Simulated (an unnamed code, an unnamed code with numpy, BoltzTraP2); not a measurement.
**CaGaSiH: band edges, effective masses and transport**

Aim: where do the bands of CaGaSiH have their extrema, how heavy are electrons and holes, and what Seebeck coefficient follows?

Method: DFT PBEsol, scalar-relativistic, plane waves, PAW, in the unnamed code.

Report form: the programs' logs are mostly left out.

**1. The starting structure**

The structure is trigonal, space group P3m1 (No. 156). Conventional cell: a = 4.091 Å, b = 4.091 Å, c = 4.763 Å, α = 90.00°, β = 90.00°, γ = 120.00°. Nearest to Ca lie 3 H at 2.39 Å and 3 Si at 3.14 Å and 3 Ga at 3.17 Å. Ga has 1 H at 1.75 Å and 3 Si at 2.43 Å nearest. Si has 3 Ga at 2.43 Å and 3 Ca at 3.14 Å nearest. Nearest to H lie 1 Ga at 1.75 Å and 3 Ca at 2.39 Å. Farther neighbours are not listed.

**2. A first look on a coarse mesh**

A coarse mesh with broad smearing shows cheaply whether there is a gap and how far the cell is from rest. The later settings follow from it.

input.yaml

```yaml
crystal:
  lattice:
    - [4.0911, 0.0, 0.0]
    - [-2.04555, 3.542997, 0.0]
    - [0.0, 0.0, 4.7628]
  atoms:
    - { symbol: Ca, position: [0.333333, 0.666667, 0.0] }
    - { symbol: Ga, position: [0.0, 0.0, 0.5568] }
    - { symbol: Si, position: [0.666667, 0.333333, 0.4337] }
    - { symbol: H, position: [0.0, 0.0, 0.925] }
kpoints:
  mp_grid: { grid: [6, 6, 4] }
hamiltonian:
  xc: pbesol
scf:
  occupations: { method: gaussian, width: 0.05 }
output:
  forces: true
  stress: true
  eigenvalues: true
```

Command:

```bash
> dft run input.yaml --threads 2 --pin off --max-ram 5120MiB --backend cpu --events-out ev --progress --plain --runs-dir out
```

Wall time 1.4 s (2 threads of Arm Neoverse V2, shared host); peak memory 0.34 GiB.

A gap read on the k-mesh alone can miss the band edges.

This step gave:

```
free energy                         : -6175.7222 eV
pressure                            : -2.316 GPa
energy per atom                     : -1543.9305 eV
volume per atom                     : 17.26 Å³
VBM k                               : 0, 0, -0.5
CBM k                               : 0, -0.5, 0
gap on the ground-state mesh        : 0.1514 eV
direct gap on the ground-state mesh : 1.268 eV
```

The cell starts stretched (-2.3 GPa), and the mesh shows a gap of 0.15 eV.

**3. The cell as tabulated**

The cell keeps its given size, so that the results do not carry the functional's error in volume. The ions relax in it.

input.yaml, the sections that differ from step 2:

```yaml
kpoints:
  mp_grid: { grid: [12, 12, 8] }
scf:
  occupations: { method: gaussian, width: 0.01 }
output:
  forces: true
  stress: true
  eigenvalues: true
  populations: true
  write_density: true
  write_potential: true
  elf: true
  volumetric_format: npy
relax:
  adjacent_minimum: "off"
  f_tol: 0.001
  max_steps: 60
# crystal, hamiltonian: as in step 2
```

It took 38 s on 2 threads; peak memory 0.5 GiB.

Relaxation path:

```tsv
step	energy less that of the first step (eV)	largest force component (eV/Å)
1	0.0000	0.0300
2	0.0005	0.0620
3	-0.0002	0.0106
4	-0.0003	0.0047
5	-0.0003	0.0007
6	-0.0003	0.0007
```

Relaxation step 2 was tried and not accepted.

Forces are held to the 6 operations that the run works with; a distortion that breaks them can't arise in this run.

This step gave:

```yaml
free_energy: -6175.7366 eV
pressure: -2.306 GPa
energy_per_atom: -1543.9341 eV
gap_on_the_ground_state_mesh: 0.1673 eV
direct_gap_on_the_ground_state_mesh: 1.292 eV
```

Electrostatic potential energy in the ac plane at fractional y = 0.000, with atoms of Ga and H within 0.2 Å of it. With pseudopotentials it is smooth inside the atoms' cores, unlike the true potential.

Ten even steps from '0' (-16 eV) to '9' (10 eV), each cell a mean:
```
03898877789971
03899888889971
67899988899987
56889999999875
01479999998620
00158999998400
00048999997300
00048888887300
00268888888510
23689888898753
78899988999987
99999999999999
99999988999999
99999888899999
99999877889999
47998877789986
```
Columns run along a (4.1 Å; values clipped at the 3rd and 97th percentile), rows up along c (4.8 Å). Atoms in or near the plane, at fractional coordinates: Ga at (0.00, 0.56), H at (0.00, 0.93).

ELF in the ac plane at fractional y = 0.000, with atoms of Ga and H within 0.2 Å of it. It is the smooth field of the valence electrons, not physical close to the nuclei.

Ten even steps from '0' (0.37 × 1e-1) to '9' (9.99 × 1e-1), each cell a mean:
```
99940000001699
99850000001699
88631000002478
43332111112333
11223333333221
00224544443210
10124555554200
00135655664210
01235655665321
22245655565322
12235555554322
11223455443211
00011222221100
22100000000012
87410000000157
99720000000489
```
Columns run along a (4.1 Å), rows up along c (4.8 Å). Atoms in or near the plane, at fractional coordinates: Ga at (0.00, 0.56), H at (0.00, 0.93).

Valence density in the ac plane at fractional y = 0.000, with atoms of Ga and H within 0.2 Å of it. It is the smooth field of the valence electrons, not physical close to the nuclei.

Values in e/Å³, 16 rows by 14 columns, each cell a mean:
```
 1  1  0  0  0  0  0  0  0  0  0  0  0  1
 1  1  0  0  0  0  0  0  0  0  0  0  0  1
 1  0  0  0  0  0  0  0  0  0  0  0  0  1
 1  0  0  0  0  0  0  0  0  0  0  0  0  0
 2  1  0  0  0  0  0  0  0  0  0  0  1  1
11  5  1  0  0  0  0  0  0  0  0  0  2  7
40 16  2  1  0  0  0  0  0  0  0  1  4 23
29 12  1  1  0  0  0  0  0  0  0  1  3 17
 4  2  1  0  0  0  0  0  0  0  0  0  1  3
 1  1  0  0  0  0  0  0  0  0  0  0  0  1
 0  0  0  0  0  0  0  0  0  0  0  0  0  0
 0  0  0  0  0  0  0  0  0  0  0  0  0  0
 0  0  0  0  0  0  0  0  0  0  0  0  0  0
 0  0  0  0  0  0  0  0  0  0  0  0  0  0
 0  0  0  0  0  0  0  0  0  0  0  0  0  0
 1  0  0  0  0  0  0  0  0  0  0  0  0  0
```
Columns run along a (4.1 Å), rows up along c (4.8 Å). Atoms in or near the plane, at fractional coordinates: Ga at (0.00, 0.56), H at (0.00, 0.93).

**4. Band mesh and path**

Transport needs the bands over the whole zone. They are solved at fixed density on 18×18×12 points, with empty bands.

input.yaml

```yaml
crystal:
  lattice:
    - [4.0911002717, 0.0, 0.0]
    - [-2.0455501358, 3.5429967647, 0.0]
    - [0.0, 0.0, 4.7628]
  atoms:
    - { symbol: Ca, position: [0.3333333333, 0.6666666667, -0.001879937] }
    - { symbol: Ga, position: [0.0, 0.0, 0.5564226701] }
    - { symbol: Si, position: [0.6666666667, 0.3333333333, 0.4350671662] }
    - { symbol: H, position: [0.0, 0.0, 0.9258901007] }
kpoints:
  mp_grid: { grid: [12, 12, 8] }
  band_path:
    path:
      - [[0.0, 0.0, 0.0], [0.5, 0.0, 0.0], [0.33333333, 0.33333333, 0.0], [0.0, 0.0, 0.0], [0.0, 0.0, 0.5], [0.5, 0.0, 0.5], [0.33333333, 0.33333333, 0.5], [0.0, 0.0, 0.5]]
      - [[0.5, 0.0, 0.5], [0.5, 0.0, 0.0]]
      - [[0.33333333, 0.33333333, 0.5], [0.33333333, 0.33333333, 0.0]]
    npoints: 8
hamiltonian:
  xc: pbesol
scf:
  occupations: { method: gaussian, width: 0.01 }
  n_extra_bands: 10
output:
  eigenvalues: true
  boltztrap: { nscf_kmesh: [18, 18, 12] }
checkpoint:
  read: start.run
  write: ck
  compress: false
  write_wavefunctions: false
  write_every: 100000
```

The job ended after 25 s (2 threads; peak memory 0.54 GiB; 51 s of CPU time).

Numbers from this step:

- gap on the ground-state mesh: 0.1672 eV

Electronic bands along the path, in eV, zero at the Fermi level of the run; v1 is the highest filled band, c1 the lowest empty one:

```tsv
point	v4	v3	v2	v1	c1	c2	c3	c4
Γ	-4.83	-2.40	-0.96	-0.96	0.89	2.73	2.73	3.31
halfway	-5.41	-3.12	-1.94	-1.66	0.71	2.34	2.58	2.66
M	-7.38	-3.57	-2.16	-1.21	0.08	1.24	2.17	2.44
halfway	-7.36	-3.88	-2.97	-1.15	0.51	1.62	2.58	3.30
K	-7.61	-4.49	-3.09	-1.07	0.27	2.00	3.15	4.23
halfway	-5.62	-3.12	-2.54	-1.78	1.68	1.78	2.17	3.21
Γ	-4.83	-2.40	-0.96	-0.96	0.89	2.73	2.73	3.31
halfway	-6.05	-1.15	-0.73	-0.73	1.23	1.77	1.77	2.81
A	-6.96	-0.41	-0.41	-0.08	1.26	1.26	1.28	2.20
halfway	-6.47	-3.79	-1.69	-1.42	1.17	2.37	2.49	3.50
L	-6.86	-5.11	-2.36	-2.35	0.95	2.39	3.49	4.12
halfway	-6.97	-5.02	-3.28	-2.20	1.91	2.32	3.55	3.66
H	-7.53	-4.91	-3.92	-2.08	1.38	3.42	3.49	3.73
halfway	-6.37	-4.11	-2.46	-1.53	1.96	2.43	2.81	3.16
A	-6.96	-0.41	-0.41	-0.08	1.26	1.26	1.28	2.20
jump to L	-6.86	-5.11	-2.36	-2.35	0.95	2.39	3.49	4.12
halfway	-7.16	-4.38	-2.26	-1.77	0.33	1.95	2.96	3.34
M	-7.38	-3.57	-2.16	-1.21	0.08	1.24	2.17	2.44
jump to H	-7.53	-4.91	-3.92	-2.08	1.38	3.42	3.49	3.73
halfway	-7.57	-4.22	-4.12	-1.66	1.87	2.42	2.90	3.41
K	-7.61	-4.49	-3.09	-1.07	0.27	2.00	3.15	4.23
```

The path shows an indirect gap of 0.17 eV (valence top at A, conduction bottom at M). The least direct gap is 1.29 eV.

**5. Curvature at the band edges**

Central differences along 13 directions give the curvature at each extremum. Two step lengths are used, which the caption names.

input.yaml, the sections that differ from step 4:

```yaml
kpoints:
  mp_grid: { grid: [12, 12, 8] }
output:
  eigenvalues: true
  eigenstates:
    kpoints:
      - [0.0, -0.5, 0.0]
      - [0.005208951, -0.502604475, 0.0]
      - [0.0, -0.495488916, 0.0]
      - [0.0, -0.5, 0.006064185]
      - [0.003683284, -0.498651824, 0.0]
      - [0.003683284, -0.50503146, 0.0]
      - [0.003683284, -0.501841642, 0.004288027]
      - [0.003683284, -0.501841642, -0.004288027]
      [... 204 more points cut here ...]
# crystal, hamiltonian, scf, checkpoint: as in step 4
```

Elapsed: 17 s, on 2 threads; peak memory 0.5 GiB; 33 s of CPU time.

Numbers from this step:

| Item | Value |
| --- | --- |
| gap | 0.1672 eV |
| least direct gap at the extrema | 1.292 eV |

Principal masses from central differences at 0.008 and 0.03 1/Å; none where several bands meet, where no mass tensor could be fitted or where the gap at the point is too small for a parabola. Band extrema:

```tsv
band	point	k1	k2	k3	valleys in the zone	degeneracy	E - E_VBM (eV)	direct gap there (eV)	m1 (m_e)	m2 (m_e)	m3 (m_e)	DOS mass of one valley (m_e)	conductivity mass (m_e)	non-parabolicity (1/eV)
conduction	M	0	-0.5	0	3	1	0.1672	1.292	0.129	0.278	2.65	0.457	0.256	-
conduction	K	0.3333	0.3333	0	2	1	0.3496	1.337	0.182	0.6	0.6	0.403	0.34	-
conduction	Γ	0	0	0	1	1	0.968	1.844	0.108	0.108	0.977	0.225	0.153	0.61
valence	A	0	0	-0.5	1	1	0	1.341	0.254	0.32	0.32	0.296	0.294	-
```

Cartesian directions of the cell. Directional masses, by row:

```tsv
band	point	branch from the edge	offset from the edge (eV)	m along 100 (m_e)	m along 010 (m_e)	m along 001 (m_e)	m along 110 (m_e)	m along 101 (m_e)	m along 011 (m_e)	m along 111 (m_e)
conduction	M	1	0	0.129	0.592	0.438	0.212	0.2	2.48	0.351
conduction	K	1	0	0.6	0.6	0.182	0.6	0.279	0.279	0.34
conduction	Γ	1	0	0.108	0.108	0.981	0.108	0.194	0.194	0.153
valence	A	1	0	0.319	0.319	0.253	0.319	0.284	0.284	0.294
```

Band alignment, in eV, zero at the valence-band maximum:

```tsv
	energy (eV)
conduction M	0.17
conduction K	0.35
conduction Γ	0.97
valence A	0.00
```

The refined gap is 0.167 eV, within a few meV of the value on the ground-state mesh.

**6. Boltzmann transport at constant relaxation time**

The bands are interpolated by star functions and summed on a fine mesh. With rigid bands and one relaxation time τ, the Seebeck coefficient is free of τ and the conductivities scale with it.

This step: DFT PBEsol, scalar-relativistic, plane waves, PAW (unnamed code with numpy post-processing).

This step gave:

- hole density-of-states mass at 300 K: 0.298 m_e, all valleys
- electron density-of-states mass at 300 K: 1.02 m_e, all valleys; rough where light
- gap used: 0.1672 eV

Rigid bands, constant relaxation time; rows that the mesh does not resolve are left out; y agrees with x. Transport, by row, the first 40 of 48 rows:

```tsv
T (K)	doping (cm^-3, + holes)	mu - E_VBM (eV)	S x (uV/K)	S z (uV/K)	sigma/tau x (1/(Ω m s))	sigma/tau z (1/(Ω m s))	kappa_e/tau x (W/(m K s))	kappa_e/tau z (W/(m K s))	S² sigma/tau x (W/(m K² s))	S² sigma/tau z (W/(m K² s))	R_H, B along z (cm³/C)	Lorenz number (1e-8 V²/K²)	conductivity mass (m_e)	minority/majority carriers	mean S with tau ~ 1/DOS (uV/K)
300	-1.00e21	0.4481	-36.5	-59.5	1.05e20	3.67e19	7.43e14	2.64e14	1.40e11	1.30e11	-0.00339	2.36	0.342	1.20e-10	-16.2
300	-3.00e20	0.3021	-76.3	-85	3.71e19	8.63e18	2.44e14	6.68e13	2.16e11	6.24e10	-0.0115	2.23	0.306	1.10e-7	-47.7
300	-1.00e20	0.2287	-141.3	-129.1	1.28e19	3.17e18	7.73e13	2.12e13	2.56e11	5.29e10	-0.0352	2.03	0.293	5.90e-6	-100.2
300	-3.00e19	0.1796	-229.2	-206.5	3.88e18	1.07e18	2.28e13	6.51e12	2.04e11	4.57e10	-0.118	1.96	0.287	1.30e-4	-172.7
300	-1.00e19	0.1456	-317	-288.9	1.30e18	3.78e17	7.91e12	2.52e12	1.31e11	3.16e10	-0.354	2.05	0.284	0.0015	-248
300	-3.00e18	0.1129	-407.2	-355.4	4.01e17	1.22e17	3.62e12	1.91e12	6.64e10	1.54e10	-1.13	3.3	0.279	0.017	-274.6
300	-1.00e18	0.0869	-428.7	-265.3	1.60e17	5.62e16	4.25e12	3.01e12	2.94e10	3.96e9	-2.45	10.2	-	0.12	-75.2
300	-1.00e17	0.0627	-246.7	62.3	8.76e16	4.77e16	6.53e12	3.42e12	5.33e9	1.86e8	-1.61	24.6	-	0.78	197.8
300	1.00e17	0.0561	-148.1	145	8.25e16	5.22e16	6.84e12	3.15e12	1.81e9	1.10e9	-0.322	25.9	-	0.78	232.8
300	1.00e18	0.031	176	271.5	1.09e17	1.01e17	5.28e12	1.97e12	3.39e9	7.46e9	3.25	13.1	-	0.12	244.8
300	3.00e18	0.002	235.4	235.1	2.49e17	2.52e17	3.41e12	1.90e12	1.38e10	1.39e10	1.92	3.87	0.343	0.014	182.2
300	1.00e19	-0.0402	173	155.4	7.68e17	7.53e17	5.59e12	4.57e12	2.30e10	1.82e10	0.618	2.29	0.37	8.50e-4	102.7
300	3.00e19	-0.0949	116.2	95.9	2.16e18	1.90e18	1.53e13	1.24e13	2.92e10	1.74e10	0.205	2.3	0.408	3.40e-5	54.1
300	1.00e20	-0.1899	69.5	55.2	6.94e18	4.84e18	4.88e13	3.42e13	3.35e10	1.48e10	0.0597	2.35	0.451	2.60e-7	30.9
300	3.00e20	-0.3341	47.2	40.7	1.98e19	1.17e19	1.51e14	8.70e13	4.40e10	1.94e10	0.0207	2.52	0.494	3.30e-10	8.5
300	1.00e21	-0.5557	30.8	24.5	6.55e19	3.10e19	4.72e14	2.27e14	6.20e10	1.85e10	0.0107	2.41	0.522	1.90e-14	6.8
600	-1.00e21	0.4366	-71.3	-109	1.01e20	3.77e19	1.31e15	5.36e14	5.16e11	4.48e11	-0.00341	2.2	0.352	3.20e-6	-34.9
600	-3.00e20	0.2831	-136.5	-167.2	3.52e19	9.51e18	4.16e14	1.51e14	6.55e11	2.66e11	-0.0115	2.05	0.318	2.10e-4	-91.1
600	-1.00e20	0.1938	-215.3	-227.8	1.23e19	3.20e18	1.45e14	5.71e13	5.68e11	1.66e11	-0.0345	2.09	0.306	0.0034	-155
600	-3.00e19	0.1215	-292.4	-262.2	3.97e18	1.10e18	7.70e13	4.24e13	3.39e11	7.59e10	-0.103	3.62	-	0.044	-154.7
600	-1.00e19	0.0739	-286.9	-153.3	1.89e18	6.44e17	9.35e13	5.43e13	1.56e11	1.51e10	-0.169	9.09	-	0.25	-16
600	-3.00e18	0.0482	-217.9	-28.6	1.41e18	5.97e17	1.13e14	5.59e13	6.67e10	4.90e8	-0.138	13.7	-	0.64	70.6
600	-1.00e18	0.04	-182.9	11.6	1.32e18	6.08e17	1.17e14	5.46e13	4.41e10	81900000	-0.105	14.9	-	0.86	91.1
600	-1.00e17	0.0362	-165.1	29.1	1.29e18	6.16e17	1.19e14	5.37e13	3.51e10	5.21e8	-0.0861	15.3	-	0.98	99
600	1.00e17	0.0354	-161	32.9	1.28e18	6.18e17	1.19e14	5.35e13	3.32e10	6.68e8	-0.0817	15.3	-	0.98	100.6
600	1.00e18	0.0315	-142	49.4	1.26e18	6.30e17	1.21e14	5.25e13	2.54e10	1.54e9	-0.0604	15.6	-	0.86	107.4
600	3.00e18	0.023	-97.4	82.3	1.22e18	6.66e17	1.22e14	4.98e13	1.16e10	4.51e9	-0.00823	15.7	-	0.63	119.4
600	1.00e19	-0.0055	43.7	149.6	1.30e18	8.71e17	1.12e14	4.02e13	2.49e9	1.95e10	0.15	12.7	-	0.23	133.7
600	3.00e19	-0.0651	160.2	159.7	2.30e18	1.74e18	7.61e13	3.35e13	5.92e10	4.43e10	0.169	4.88	-	0.031	108.9
600	1.00e20	-0.1714	131.1	111	6.88e18	4.63e18	1.07e14	6.64e13	1.18e11	5.70e10	0.061	2.55	0.46	0.0012	61.6
600	3.00e20	-0.3186	92.9	78.3	2.00e19	1.15e19	3.03e14	1.69e14	1.72e11	7.07e10	0.0237	2.51	0.493	2.40e-5	27.5
600	1.00e21	-0.5454	59.5	51.6	6.44e19	3.07e19	9.16e14	4.53e14	2.28e11	8.16e10	0.0106	2.39	0.53	8.80e-8	13.9
900	-1.00e21	0.4175	-102.5	-147.1	9.60e19	3.90e19	1.73e15	7.88e14	1.01e12	8.44e11	-0.00344	2.04	0.366	1.50e-4	-57.8
900	-3.00e20	0.2501	-178.8	-220.9	3.30e19	1.05e19	5.85e14	2.63e14	1.05e12	5.12e11	-0.0115	2.08	0.333	0.0043	-118.1
900	-1.00e20	0.1435	-243.9	-256.1	1.22e19	3.80e18	3.36e14	1.87e14	7.28e11	2.49e11	-0.0305	3.38	-	0.047	-126.8
900	-3.00e19	0.0655	-234	-163.2	5.78e18	2.09e18	4.06e14	2.31e14	3.17e11	5.56e10	-0.0469	8.49	-	0.3	-20.7
900	-1.00e19	0.0326	-179.5	-71.1	4.58e18	1.90e18	4.67e14	2.40e14	1.48e11	9.59e9	-0.0353	11.8	-	0.65	36.6
900	-3.00e18	0.0199	-148.6	-33.3	4.31e18	1.89e18	4.86e14	2.37e14	9.51e10	2.09e9	-0.025	12.8	-	0.88	54.5
900	-1.00e18	0.0162	-138.7	-22.5	4.24e18	1.90e18	4.90e14	2.36e14	8.16e10	9.57e8	-0.0214	13	-	0.96	59.1
900	-1.00e17	0.0145	-134.1	-17.6	4.22e18	1.90e18	4.92e14	2.35e14	7.58e10	5.90e8	-0.0197	13.1	-	1	61.1
```

Mean of the diagonal. Table of Seebeck coefficient by p-type doping:

```tsv
p-type doping (cm^-3)	300 K (μV/K)	600 K (μV/K)	900 K (μV/K)
1.0e17	-50.4	-96.4	-94.2
1.0e18	208	-78.2	-89.5
3.0e18	235	-37.5	-78.9
1.0e19	167	79	-41.2
3.0e19	109	160	53.8
1.0e20	64.8	124	149
3.0e20	45	88	126
1.0e21	28.7	56.9	85.2
```

(Part 1 of 2 ends here.)

[Launcher and loader lines and one remark on files are left out of these logs.]

[Logs are printed without paths, hosts, clocks, repeated set-up lines and the standing remarks that a program may print on its own settings, such as how far it seeks lower states.]

[Hosts, paths, dates, database ids (printed as entryN), source tags and the programs' standing remarks are cut or masked in the printed files.]
